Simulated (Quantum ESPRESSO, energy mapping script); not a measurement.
# NaNiO2: J from the energies of magnetic orders

How strongly do the moments of NaNiO2 couple under PBE+U (5 eV), QE, GBRV? The plan is to run several orders and fit a Heisenberg model.

Method: PBE with U = 5 eV on Ni d, ortho-atomic projectors; plane waves, U on orthogonalised atomic orbitals unless named otherwise, collinear spin, no spin–orbit coupling, in Quantum ESPRESSO 7.5.

**1. Starting point**

The structure is monoclinic, space group C2/m (No. 12). The conventional cell has a = 5.330 Å, b = 2.860 Å, c = 5.590 Å, α = 90.00°, β = 110.50°, γ = 90.00°. Na has 6 O at 2.29 to 2.34 Å nearest. Nearest to Ni lie 6 O at 1.95 to 2.17 Å. O has 3 Ni at 1.95 to 2.17 Å and 3 Na at 2.29 to 2.34 Å nearest. Farther neighbours and most contacts between anions are not listed.

The U corrects the self-interaction that lets semilocal functionals spread d and f electrons too far. Its value here is typed, not computed. These runs use Quantum ESPRESSO.

**2. Run 1 (parallel; cell A, 8 atoms)**

Each cell gets its own parallel run on the same mesh, so that most of the mesh error cancels in the differences.

The potential files are GBRV's for PBE; pw.x takes the functional from them. The tables below number the atoms in the order of the source structure, while pw.in lists the atoms with a U first.

pw.in

```
&control
  calculation = 'scf'
  prefix = 'pw'
  outdir = './tmp/'
  pseudo_dir = './pseudo/'
  verbosity = 'low'
/
&system
  ibrav = 0
  nat = 8
  ntyp = 3
  ecutwfc = 45
  ecutrho = 360
  nbnd = 55
  occupations = 'smearing'
  smearing = 'fd'
  degauss = 0.00367493
  nspin = 2
  starting_magnetization(1) = 0.1111
/
&electrons
  conv_thr = 2.0e-08
  electron_maxstep = 120
  mixing_beta = 0.3
  mixing_mode = 'plain'
/
ATOMIC_SPECIES
  Ni 58.6934 Ni.upf
  Na 22.9898 Na.upf
  O 15.9990 O.upf
CELL_PARAMETERS angstrom
  2.66500000 -1.43000000 0.00000000
  -2.66500000 -4.29000000 0.00000000
  -0.70734074 1.43000000 -5.23599754
ATOMIC_POSITIONS crystal
  Ni 0.00000000 0.00000000 0.00000000
  Ni 0.50000000 0.50000000 0.00000000
  Na 0.25000000 0.75000000 0.50000000
  Na 0.75000000 0.25000000 0.50000000
  O 0.62200000 0.86100000 0.20500000
  O 0.12200000 0.36100000 0.20500000
  O 0.87800000 0.63900000 0.79500000
  O 0.37800000 0.13900000 0.79500000
K_POINTS automatic
  7 4 4 0 0 0
HUBBARD {ortho-atomic}
U Ni-3d 5
```

On the command line:

```console
> OMP_NUM_THREADS=1 mpirun -n 8 pw.x -nk 8 -in pw.in > pw.out
```

What it wrote:

```text
Program PWSCF v.7.5 starts
[...]
unit-cell volume          =     538.6284 (a.u.)^3
     number of atoms/cell      =            8
[...]
number of electrons       =        78.00
     number of Kohn-Sham states=           55
     kinetic-energy cutoff     =      45.0000  Ry
     charge density cutoff     =     360.0000  Ry
     scf convergence threshold =      2.0E-08
[...]
Exchange-correlation= SLA  PW   PBE  PBE
[...]
Hubbard projectors: ortho-atomic
     Hubbard parameters of DFT+U (Dudarev formulation) in eV:
[...]
atomic species   magnetization
[...]
2 Sym. Ops., with inversion, found
[...]
number of k points=    58  Fermi-Dirac smearing, width (Ry)=  0.0037
[...]
Number of occupied Hubbard levels =   16.0000
     Atomic wfc used for Hubbard projectors are orthogonalized
[...]
iteration #  1     ecut=    45.00 Ry     beta= 0.30
[...]
Number of occupied Hubbard levels =   12.0690
     total energy              =   -1000.51266425 Ry
     estimated scf accuracy    <      21.77208435 Ry
     total magnetization       =     6.56 Bohr mag/cell
     absolute magnetization    =     6.70 Bohr mag/cell
     iteration #  2     ecut=    45.00 Ry     beta= 0.30
[...]
total energy              =   -1004.32738351 Ry
     estimated scf accuracy    <      14.41151069 Ry
     total magnetization       =     1.59 Bohr mag/cell
     absolute magnetization    =     1.60 Bohr mag/cell
     iteration #  3     ecut=    45.00 Ry     beta= 0.30
[...]
total energy              =   -1005.85616480 Ry
     estimated scf accuracy    <       1.33239195 Ry
     total magnetization       =     5.84 Bohr mag/cell
     absolute magnetization    =     5.86 Bohr mag/cell
     iteration #  4     ecut=    45.00 Ry     beta= 0.30
[...]
total energy              =   -1006.06138892 Ry
     estimated scf accuracy    <       0.68954471 Ry
     total magnetization       =     2.78 Bohr mag/cell
     absolute magnetization    =     3.13 Bohr mag/cell
     iteration #  5     ecut=    45.00 Ry     beta= 0.30
[...]
total energy              =   -1006.15371988 Ry
     estimated scf accuracy    <       0.16025206 Ry
     total magnetization       =     2.93 Bohr mag/cell
     absolute magnetization    =     3.37 Bohr mag/cell
     iteration #  6     ecut=    45.00 Ry     beta= 0.30
[...]
total energy              =   -1006.21148770 Ry
     estimated scf accuracy    <       0.09988927 Ry
     total magnetization       =     2.00 Bohr mag/cell
     absolute magnetization    =     3.14 Bohr mag/cell
     iteration #  7     ecut=    45.00 Ry     beta= 0.30
[...]
total energy              =   -1006.21914316 Ry
     estimated scf accuracy    <       0.03584341 Ry
     total magnetization       =     2.00 Bohr mag/cell
     absolute magnetization    =     3.11 Bohr mag/cell
     iteration #  8     ecut=    45.00 Ry     beta= 0.30
[...]
total energy              =   -1006.22180239 Ry
     estimated scf accuracy    <       0.01390981 Ry
     total magnetization       =     2.00 Bohr mag/cell
     absolute magnetization    =     3.09 Bohr mag/cell
     iteration #  9     ecut=    45.00 Ry     beta= 0.30
[...]
total energy              =   -1006.22411800 Ry
     estimated scf accuracy    <       0.00537376 Ry
     total magnetization       =     2.00 Bohr mag/cell
     absolute magnetization    =     3.06 Bohr mag/cell
     iteration # 10     ecut=    45.00 Ry     beta= 0.30
[...]
total energy              =   -1006.22541204 Ry
     estimated scf accuracy    <       0.00089601 Ry
     total magnetization       =     2.00 Bohr mag/cell
     absolute magnetization    =     2.98 Bohr mag/cell
[...]
total energy              =   -1006.22690371 Ry
[...]
iteration # 17     ecut=    45.00 Ry     beta= 0.30
[...]
total energy              =   -1006.22690691 Ry
     estimated scf accuracy    <       0.00000118 Ry
     total magnetization       =     2.00 Bohr mag/cell
     absolute magnetization    =     2.62 Bohr mag/cell
     iteration # 18     ecut=    45.00 Ry     beta= 0.30
[...]
total energy              =   -1006.22690855 Ry
     estimated scf accuracy    <       0.00000048 Ry
     total magnetization       =     2.00 Bohr mag/cell
     absolute magnetization    =     2.62 Bohr mag/cell
     iteration # 19     ecut=    45.00 Ry     beta= 0.30
[...]
total energy              =   -1006.22690876 Ry
     estimated scf accuracy    <       0.00000019 Ry
     total magnetization       =     2.00 Bohr mag/cell
     absolute magnetization    =     2.62 Bohr mag/cell
     iteration # 20     ecut=    45.00 Ry     beta= 0.30
[...]
total energy              =   -1006.22690885 Ry
     estimated scf accuracy    <       0.00000009 Ry
     total magnetization       =     2.00 Bohr mag/cell
     absolute magnetization    =     2.62 Bohr mag/cell
     iteration # 21     ecut=    45.00 Ry     beta= 0.30
[...]
Magnetic moment per site  (integrated on atomic sphere of radius R)
     atom   1 (R=0.266)  charge= 15.2726  magn=  1.0290
     atom   2 (R=0.266)  charge= 15.2726  magn=  1.0289
     atom   3 (R=0.312)  charge=  7.9747  magn=  0.0014
     atom   4 (R=0.312)  charge=  7.9747  magn=  0.0014
     atom   5 (R=0.266)  charge=  5.3285  magn= -0.0294
     atom   6 (R=0.266)  charge=  5.3286  magn= -0.0293
     atom   7 (R=0.266)  charge=  5.3286  magn= -0.0293
     atom   8 (R=0.266)  charge=  5.3285  magn= -0.0294
     End of self-consistent calculation
     =================== HUBBARD OCCUPATIONS ===================
     ------------------------ ATOM    1 ------------------------
     Tr[ns(  1)] (up, down, total) =   4.61692  3.56365  8.18057
     Atomic magnetic moment for atom   1 =   1.05326
     SPIN  1
     eigenvalues:
       0.640  0.990  0.995  0.995  0.997
     eigenvectors (columns):
      -0.000  0.331  0.168 -0.513 -0.774
       0.001  0.819  0.073 -0.232  0.520
       0.832 -0.003  0.529  0.166  0.003
       0.001  0.469 -0.239  0.769 -0.362
      -0.555 -0.002  0.793  0.251  0.005
     occupation matrix ns (before diag.):
       0.995 -0.002  0.000 -0.000 -0.000
      -0.002  0.992 -0.000 -0.002  0.000
       0.000 -0.000  0.749 -0.000  0.164
      -0.000 -0.002 -0.000  0.994  0.000
[...]
SPIN  2
     eigenvalues:
[...]
eigenvectors (columns):
[...]
occupation matrix ns (before diag.):
[...]
------------------------ ATOM    2 ------------------------
     Tr[ns(  2)] (up, down, total) =   4.61690  3.56366  8.18056
     Atomic magnetic moment for atom   2 =   1.05325
     SPIN  1
     eigenvalues:
[...]
eigenvectors (columns):
[...]
occupation matrix ns (before diag.):
[...]
SPIN  2
     eigenvalues:
[...]
eigenvectors (columns):
[...]
occupation matrix ns (before diag.):
       0.991  0.030 -0.000  0.025  0.000
       0.030  0.529  0.000 -0.374 -0.000
      -0.000  0.000  0.576  0.000  0.302
       0.025 -0.374  0.000  0.693 -0.000
       0.000 -0.000  0.302 -0.000  0.775
     Number of occupied Hubbard levels =   16.3611
     Number of k-points >= 100: set verbosity='high' to print the bands.
     the Fermi energy is     8.8926 ev
!    total energy              =   -1006.22690895 Ry
     estimated scf accuracy    <       0.00000001 Ry
     smearing contrib. (-TS)   =      -0.00014110 Ry
     internal energy E=F+TS    =   -1006.22676785 Ry
     The total energy is F=E-TS. E is the sum of the following terms:
     one-electron contribution =    -690.69313716 Ry
     hartree contribution      =     383.03430676 Ry
     xc contribution           =    -129.08195116 Ry
     ewald contribution        =    -569.73519437 Ry
     Hubbard energy            =       0.24920807 Ry
     total magnetization       =     2.00 Bohr mag/cell
     absolute magnetization    =     2.62 Bohr mag/cell
     convergence has been achieved in  21 iterations
=------------------------------------------------------------------------------=
   JOB DONE.
=------------------------------------------------------------------------------=
```

It took 97 s on 8 MPI ranks of Arm Neoverse V1, shared host; peak memory 1.3 GiB.

Spin moment in the sphere by atom:

| atom | spin moment in the sphere (μB) |
| --- | --- |
| Na1 | 0.00 |
| Na2 | 0.00 |
| Ni3 | 1.03 |
| Ni4 | 1.03 |
| O5 | -0.03 |
| O6 | -0.03 |
| O7 | -0.03 |
| O8 | -0.03 |

The run ends ferromagnetic.

**3. Run 2 (compensated +−; cell A, 8 atoms)**

This order reverses 2 of the 2 neighbours at 2.86 Å, 2 of the 4 neighbours at 3.02 Å and 2 of the 4 neighbours at 5.47 Å, counted for an average magnetic atom.

pw.in: that of step 2 with these lines changed.

```diff
@@ -10,6 +10,6 @@
   nat = 8
-  ntyp = 3
+  ntyp = 4
   ecutwfc = 45
   ecutrho = 360
-  nbnd = 55
+  nbnd = 52
   occupations = 'smearing'
@@ -19,2 +19,3 @@
   starting_magnetization(1) = 0.1111
+  starting_magnetization(2) = -0.1111
 /
@@ -27,3 +28,4 @@
 ATOMIC_SPECIES
-  Ni 58.6934 Ni.upf
+  Ni1 58.6934 Ni.upf
+  Ni2 58.6934 Ni.upf
   Na 22.9898 Na.upf
@@ -35,4 +37,4 @@
 ATOMIC_POSITIONS crystal
-  Ni 0.00000000 0.00000000 0.00000000
-  Ni 0.50000000 0.50000000 0.00000000
+  Ni1 0.00000000 0.00000000 0.00000000
+  Ni2 0.50000000 0.50000000 0.00000000
   Na 0.25000000 0.75000000 0.50000000
@@ -46,2 +48,3 @@
 HUBBARD {ortho-atomic}
-U Ni-3d 5
+U Ni1-3d 5
+U Ni2-3d 5
```

What it wrote:

```text
[banner, memory and clock lines left out]
Program PWSCF v.7.5 starts
[...]
unit-cell volume          =     538.6284 (a.u.)^3
     number of atoms/cell      =            8
[...]
number of electrons       =        78.00
     number of Kohn-Sham states=           52
     kinetic-energy cutoff     =      45.0000  Ry
     charge density cutoff     =     360.0000  Ry
     scf convergence threshold =      2.0E-08
[...]
Exchange-correlation= SLA  PW   PBE  PBE
[...]
Hubbard projectors: ortho-atomic
     Hubbard parameters of DFT+U (Dudarev formulation) in eV:
[...]
atomic species   magnetization
[...]
2 Sym. Ops., with inversion, found
[...]
number of k points=    58  Fermi-Dirac smearing, width (Ry)=  0.0037
[...]
Number of occupied Hubbard levels =   16.0000
     Atomic wfc used for Hubbard projectors are orthogonalized
[...]
iteration #  1     ecut=    45.00 Ry     beta= 0.30
[...]
Number of occupied Hubbard levels =   12.1183
     total energy              =   -1000.63367147 Ry
     estimated scf accuracy    <      21.40978636 Ry
     total magnetization       =     0.00 Bohr mag/cell
     absolute magnetization    =     6.33 Bohr mag/cell
     iteration #  2     ecut=    45.00 Ry     beta= 0.30
[...]
total energy              =   -1004.34823826 Ry
     estimated scf accuracy    <      14.02128247 Ry
     total magnetization       =     0.00 Bohr mag/cell
     absolute magnetization    =     1.13 Bohr mag/cell
     iteration #  3     ecut=    45.00 Ry     beta= 0.30
[...]
total energy              =   -1005.90510137 Ry
     estimated scf accuracy    <       1.39898924 Ry
     total magnetization       =     0.00 Bohr mag/cell
     absolute magnetization    =     5.32 Bohr mag/cell
[...]
total energy              =   -1006.22627937 Ry
[...]
iteration # 23     ecut=    45.00 Ry     beta= 0.30
[...]
total energy              =   -1006.22627945 Ry
     estimated scf accuracy    <       0.00000003 Ry
     total magnetization       =    -0.00 Bohr mag/cell
     absolute magnetization    =     2.61 Bohr mag/cell
     iteration # 24     ecut=    45.00 Ry     beta= 0.30
[...]
Magnetic moment per site  (integrated on atomic sphere of radius R)
     atom   1 (R=0.266)  charge= 15.2723  magn=  1.0048
     atom   2 (R=0.266)  charge= 15.2723  magn= -1.0055
     atom   3 (R=0.312)  charge=  7.9746  magn=  0.0000
[...]
atom   7 (R=0.266)  charge=  5.3288  magn= -0.0750
     atom   8 (R=0.266)  charge=  5.3288  magn=  0.0754
     End of self-consistent calculation
     =================== HUBBARD OCCUPATIONS ===================
     ------------------------ ATOM    1 ------------------------
     Tr[ns(  1)] (up, down, total) =   4.60487  3.57613  8.18100
     Atomic magnetic moment for atom   1 =   1.02874
     SPIN  1
     eigenvalues:
       0.626  0.992  0.995  0.996  0.996
     eigenvectors (columns):
      -0.012 -0.420 -0.171 -0.346 -0.821
      -0.010 -0.776 -0.076 -0.311  0.543
[...]
occupation matrix ns (before diag.):
[...]
SPIN  2
     eigenvalues:
[...]
eigenvectors (columns):
[...]
occupation matrix ns (before diag.):
[...]
------------------------ ATOM    2 ------------------------
     Tr[ns(  2)] (up, down, total) =   3.57576  4.60522  8.18098
     Atomic magnetic moment for atom   2 =  -1.02947
     SPIN  1
     eigenvalues:
[...]
eigenvectors (columns):
[...]
occupation matrix ns (before diag.):
[...]
SPIN  2
     eigenvalues:
[...]
eigenvectors (columns):
[...]
occupation matrix ns (before diag.):
[...]
-0.001 -0.001  0.001  0.995 -0.001
       0.002  0.002  0.172 -0.001  0.877
     Number of occupied Hubbard levels =   16.3620
     Number of k-points >= 100: set verbosity='high' to print the bands.
     the Fermi energy is     8.8907 ev
!    total energy              =   -1006.22627950 Ry
     estimated scf accuracy    <       0.00000002 Ry
     smearing contrib. (-TS)   =      -0.00006088 Ry
     internal energy E=F+TS    =   -1006.22621862 Ry
     The total energy is F=E-TS. E is the sum of the following terms:
     one-electron contribution =    -690.68635410 Ry
     hartree contribution      =     383.02278846 Ry
     xc contribution           =    -129.07890268 Ry
     ewald contribution        =    -569.73519437 Ry
     Hubbard energy            =       0.25144407 Ry
     total magnetization       =    -0.00 Bohr mag/cell
     absolute magnetization    =     2.61 Bohr mag/cell
     convergence has been achieved in  24 iterations
```

Run time: 1.7 min. Hardware: 8 MPI ranks; peak memory 1.3 GiB.

Spin moment in the sphere by atom:

```csv
atom,spin moment in the sphere (μB)
Na1,0.00
Na2,0.00
Ni3,1.00
Ni4,-1.01
O5,0.08
O6,-0.07
O7,-0.07
O8,0.08
```

The run ends antiferromagnetic, 4.01 meV a magnetic atom above the parallel order of its cell, a difference that unlike orbital or electronic states can set, not exchange alone.

**4. Parallel start in cell B (8 atoms)**

The parallel order again, as the reference for this cell.

This run holds the same structure in another cell (a 3.024 → 2.860 Å, b 5.050 → 5.330 Å, c 5.474 → 5.590 Å, α 98.8 → 110.5°, β 103.7 → 90.0°, γ 93.6 → 90.0°).

pw.in

```
&control
  calculation = 'scf'
  prefix = 'pw'
  outdir = './tmp/'
  pseudo_dir = './pseudo/'
  verbosity = 'low'
/
&system
  ibrav = 0
  nat = 8
  ntyp = 3
  ecutwfc = 45
  ecutrho = 360
  nbnd = 55
  occupations = 'smearing'
  smearing = 'fd'
  degauss = 0.00367493
  nspin = 2
  starting_magnetization(1) = 0.1111
/
&electrons
  conv_thr = 2.0e-08
  electron_maxstep = 120
  mixing_beta = 0.3
  mixing_mode = 'plain'
/
ATOMIC_SPECIES
  Ni 58.6934 Ni.upf
  Na 22.9898 Na.upf
  O 15.9990 O.upf
CELL_PARAMETERS angstrom
  0.00000000 -2.86000000 0.00000000
  5.33000000 0.00000000 0.00000000
  -1.95765926 0.00000000 5.23599754
ATOMIC_POSITIONS crystal
  Ni 0.00000000 0.00000000 0.00000000
  Ni 0.50000000 0.50000000 0.00000000
  Na 0.00000000 0.50000000 0.50000000
  Na 0.50000000 0.00000000 0.50000000
  O 0.00000000 0.27800000 0.79500000
  O 0.50000000 0.77800000 0.79500000
  O 0.00000000 0.72200000 0.20500000
  O 0.50000000 0.22200000 0.20500000
K_POINTS automatic
  7 4 4 0 0 0
HUBBARD {ortho-atomic}
U Ni-3d 5
```

What it wrote:

```text
[banner, memory and clock lines left out]
Program PWSCF v.7.5 starts
[...]
unit-cell volume          =     538.6284 (a.u.)^3
     number of atoms/cell      =            8
[...]
number of electrons       =        78.00
     number of Kohn-Sham states=           55
     kinetic-energy cutoff     =      45.0000  Ry
     charge density cutoff     =     360.0000  Ry
[...]
The total energy is F=E-TS. E is the sum of the following terms:
     one-electron contribution =    -690.69297161 Ry
     hartree contribution      =     383.03435034 Ry
     xc contribution           =    -129.08206145 Ry
     ewald contribution        =    -569.73519437 Ry
     Hubbard energy            =       0.24917361 Ry
     total magnetization       =     2.00 Bohr mag/cell
     absolute magnetization    =     2.62 Bohr mag/cell
     convergence has been achieved in  21 iterations
[key lines of the parts left out:]
!    total energy              =   -1006.22689150 Ry
the Fermi energy is     8.8739 ev
```

The job ended after 70 s (8 MPI ranks; peak memory 1.2 GiB; 9.2 min of CPU time).

The run ends ferromagnetic. For each magnetic atom its energy differs from the parallel run of the first cell by 0.28 meV, an error that one common reference would have brought in.

**5. Run 4 (compensated +−; cell B, 8 atoms)**

This order reverses 0 of the 2 neighbours at 2.86 Å, 4 of the 4 neighbours at 3.02 Å and 4 of the 4 neighbours at 5.47 Å, counted for an average magnetic atom.

pw.in: that of step 4 with these lines changed.

```diff
@@ -10,6 +10,6 @@
   nat = 8
-  ntyp = 3
+  ntyp = 4
   ecutwfc = 45
   ecutrho = 360
-  nbnd = 55
+  nbnd = 52
   occupations = 'smearing'
@@ -19,2 +19,3 @@
   starting_magnetization(1) = 0.1111
+  starting_magnetization(2) = -0.1111
 /
@@ -27,3 +28,4 @@
 ATOMIC_SPECIES
-  Ni 58.6934 Ni.upf
+  Ni1 58.6934 Ni.upf
+  Ni2 58.6934 Ni.upf
   Na 22.9898 Na.upf
@@ -35,4 +37,4 @@
 ATOMIC_POSITIONS crystal
-  Ni 0.00000000 0.00000000 0.00000000
-  Ni 0.50000000 0.50000000 0.00000000
+  Ni1 0.00000000 0.00000000 0.00000000
+  Ni2 0.50000000 0.50000000 0.00000000
   Na 0.00000000 0.50000000 0.50000000
@@ -46,2 +48,3 @@
 HUBBARD {ortho-atomic}
-U Ni-3d 5
+U Ni1-3d 5
+U Ni2-3d 5
```

What it wrote:

```text
[banner, memory and clock lines left out]
Program PWSCF v.7.5 starts
[...]
unit-cell volume          =     538.6284 (a.u.)^3
     number of atoms/cell      =            8
[...]
number of electrons       =        78.00
     number of Kohn-Sham states=           52
     kinetic-energy cutoff     =      45.0000  Ry
     charge density cutoff     =     360.0000  Ry
[...]
The total energy is F=E-TS. E is the sum of the following terms:
     one-electron contribution =    -690.68661200 Ry
     hartree contribution      =     383.03471083 Ry
     xc contribution           =    -129.08782090 Ry
     ewald contribution        =    -569.73519437 Ry
     Hubbard energy            =       0.24765421 Ry
     total magnetization       =     0.00 Bohr mag/cell
     absolute magnetization    =     2.98 Bohr mag/cell
     convergence has been achieved in  21 iterations
[key lines of the parts left out:]
!    total energy              =   -1006.22731806 Ry
the Fermi energy is     8.8147 ev
```

It took 66 s on 8 MPI ranks; peak memory 1.2 GiB.

The run ends antiferromagnetic, 3.35 meV a magnetic atom below the parallel order of its cell, a difference that unlike orbital or electronic states can set, not exchange alone.

[end of part 1 of 2]

[Logs and program files are shortened in this print: banners, set-up blocks, solver, clock and traceback lines can be left out without a mark of their own.]

[Logs are printed without paths, hosts, clocks, repeated set-up lines and the standing remarks that a program may print on its own settings, such as how far it seeks lower states.]

[Hosts, paths, dates, database ids (printed as entryN), source tags and the programs' standing remarks are cut or masked in the printed files.]

[Where a cell is said to come from a database of computed structures, the database is the Materials Project.]
